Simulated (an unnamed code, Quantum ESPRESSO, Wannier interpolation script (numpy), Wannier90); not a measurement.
# GaFe3: anomalous Hall and Nernst conductivities from Wannier functions, part 2 of 2

How large a transverse current does the Berry curvature of GaFe3 drive, and how does it follow the filling?

Quantum ESPRESSO and Wannier90; PBE, plane waves, spinors with spin–orbit coupling; Wannier interpolation.

So far. Step 9 (Interpolation on dense meshes): The model follows the run's bands within 1.5 eV of the Fermi energy to 8.5 meV r.m.s. and 106 meV at worst, inside the 50 and 400 meV that were set as limits. Step 9 (Interpolation on dense meshes): On the meshes from coarse to fine the Hall conductivity along the spin axis at 300 K reads -1004, -1045 and -977 S/cm. The last step changes it by about 7 %.

## 9. Interpolation on dense meshes (continued)

Touching points found near the Fermi energy:

```
     k1       k2        k3  lower band of the model  E - EF (eV)  Chern number (0: line or unresolved)
 0.4114  -0.0837    0.3189                       29        0.044                                     0
-0.4698  -0.3715   -0.3715                       28        0.198                                     0
 0.4816   0.3846    0.3843                       28         0.17                                     0
 0.0213   0.4318    0.4091                       29        0.009                                     0
-0.3281   -0.339  -4.00e-4                       26        0.062                                     0
-0.0708   0.4151    0.3357                       29         0.01                                     0
 0.4033  -0.4984    0.4019                       28         0.13                                     0
   0.31   0.3315   2.00e-4                       26        0.091                                     0
 0.4205   0.0097    0.4087                       29         0.01                                     0
-0.4171   0.3162    0.2295                       26       -0.184                                     0
 0.0346  -0.4696   2.00e-4                       28        0.098                                     0
 -0.469   0.0558  -2.00e-4                       28        0.084                                     0
 -0.426  -0.2489    -0.426                       26       -0.005                                     0
 0.2268    0.226   -0.2124                       27       -0.007                                     0
-0.2505   -0.426   -0.4269                       26       -0.006                                    -1
 0.0627  -0.0675    0.4945                       27        0.003                                     0
-0.0684   0.0612    0.4944                       27        0.003                                     0
-0.2247   0.1398    0.3177                       27       -0.025                                     0
-0.0531   0.3648    0.4048                       29        0.004                                     0
-0.4644  -0.4055    0.0117                       29       -0.048                                     0
 0.0835  -0.2484    0.3142                       27       -0.019                                     0
-0.1437   0.4786    -0.305                       27        -0.01                                     0
-0.0057  -0.2333   -0.4432                       27       -0.018                                     0
 0.1553  -0.2227    0.2861                       27        0.011                                     0
 0.4062   0.4142   -0.0076                       28       -0.029                                     0
 0.4389   0.2198         0                       27       -0.016                                     0
 0.0802  -0.3893   -0.3801                       28       -0.058                                     0
-0.2369   -0.001   -0.4419                       27        -0.02                                     0
 0.4121  -0.2757    -0.294                       26       -0.145                                     0
 0.4094    0.467     -0.01                       29       -0.048                                     0
  0.166   0.4261   6.00e-4                       26       -0.002                                     0
-0.4374   0.4319    0.4954                       27        0.003                                     0
 0.0137   0.4139    0.4224                       28       -0.009                                     0
-0.3982  -0.4147  -4.00e-4                       29        0.049                                     0
 0.1853    0.186   -0.2436                       27        0.014                                     0
 0.0132  -0.4165   -0.3925                       29        0.001                                     0
 0.4347  -0.4367    0.4968                       27        0.004                                     0
 0.3858   0.0417    0.0042                       26         0.07                                     0
-0.3931    0.076   -0.3765                       28       -0.052                                     0
 -0.395  -0.4751    -0.018                       29       -0.052                                     0
```

## 10. Spin Hall conductivity by postw90

postw90 gives one component by its own formula, as a check of size and sign.

Input file w.win:

```
(the same file with)
berry = true
berry_task = shc
shc_method = qiao
berry_kmesh = 20 20 20
shc_alpha = 1
shc_beta = 2
shc_gamma = 3
kubo_adpt_smr = false
kubo_smr_fixed_en_width = 0.02
fermi_energy_min = 16.6816
fermi_energy_max = 18.6816
fermi_energy_step = 0.1
```

Run with:

```bash
> OMP_NUM_THREADS=1 mpirun -n 8 postw90.x w > shc.out
```

The component asked for, z:xy, has its spin off the axis of the moments.

T = 0 K, mesh [20, 20, 20]. Spin Hall conductivity, z:xy against shift of the Fermi energy, zero at the Fermi energy typed for the model:

```
shift of the Fermi energy (eV)  spin Hall conductivity, z:xy ((hbar/e) S/cm)
                        -1.000                                         -1667
                        -0.900                                          90.9
                        -0.800                                          48.7
                        -0.700                                          34.7
                        -0.600                                          -135
                        -0.500                                            69
                        -0.400                                          34.9
                        -0.300                                           285
                        -0.200                                          -116
                        -0.100                                          81.1
                         0.000                                          -230
                         0.100                                          15.6
                         0.200                                           7.5
                         0.300                                          37.6
                         0.400                                         -1003
                         0.500                                           9.1
                         0.600                                          47.4
                         0.700                                          57.1
                         0.800                                          71.7
                         0.900                                          90.7
                         1.000                                           123
```

The scan is centred on the Fermi energy typed for the model. At zero temperature and on this coarse mesh it is a rough check: at zero shift it gives -230, and the dense sum at 300 K gave 43.2 for this component, at a Fermi energy moved by -33 meV.

## 11. A check by hand

The volume an atom is 12.09 Å³, and its cube root, d = 2.30 Å, serves as a length scale. One conductance quantum over that length gives (e²/h)/d = 3.874×10⁻⁵ S / 2.30×10⁻⁸ cm = 1684 S/cm. The computed -977 S/cm is -0.58 of that. For a sample with a resistivity of 50 μΩ cm (σ = 2×10⁴ S/cm, a value assumed for the example) the Hall angle would be -977/20000 = -4.9 %.

## 12. Summary of results

| Quantity | Value |
| --- | --- |
| state | ferromagnetic |
| anomalous Hall conductivity at 300 K (yz, zx, xy) | -691, -691, 0 S/cm |
| anomalous Nernst conductivity at 300 K | 0.36, 0.36, 0 A/(m K), in doubt |
| Wannier functions | 62, miss along the path 8.5 meV r.m.s. near the Fermi energy |

In words: At 300 K the intrinsic Hall conductivity along the spin axis is -977 S/cm. In doubt: the Nernst value (on a common mesh the model from a second program gives 0.641 against 0.36 for one component). A shift of the Fermi energy by ±0.1 eV moves the largest component between -691 and -333 S/cm, so doping, disorder or another functional can change it much. The curvature is concentrated in small spots (up to 775 Å² on the map), which is why the sums need dense meshes. The search found 1 touching points with a Chern number within 0.2 eV of the Fermi energy; their charges sum to -1, so the list is not whole. No headline spin Hall value is taken, since the listed components don't have their spin along these moments. Only the intrinsic part is computed; wherever there are carriers, scattering adds side-jump and skew parts of either sign. The typed magnetic state was kept.

Computed beside measured (sizes) at 200 K:

```
run  computed (A/(m K))  measured  ratio
PBE              0.0339       5.2   0.01
```

Verdict: The last run gives 0.01 of the measured value, a clear miss. The computed Nernst values are in doubt, as told above, and sizes hide their signs. Measured values hold side-jump and skew-scattering parts, disorder and temperature, and differ between samples; the intrinsic part is sensitive to where the functional puts states near the Fermi energy.

[Logs and program files are shortened in this print: banners, set-up blocks, solver, clock and traceback lines can be left out without a mark of their own.]

[Logs are printed without paths, hosts, clocks, repeated set-up lines and the standing remarks that a program may print on its own settings, such as how far it seeks lower states.]

[Hosts, paths, dates, database ids (printed as entryN), source tags and the programs' standing remarks are cut or masked in the printed files.]

[Where a cell is said to come from a database of computed structures, the database is the Materials Project.]

[Lattice constants of own cells that a recipe calls measured were typed without a cited source.]

[This study's Quantum ESPRESSO runs used version 7.5.]
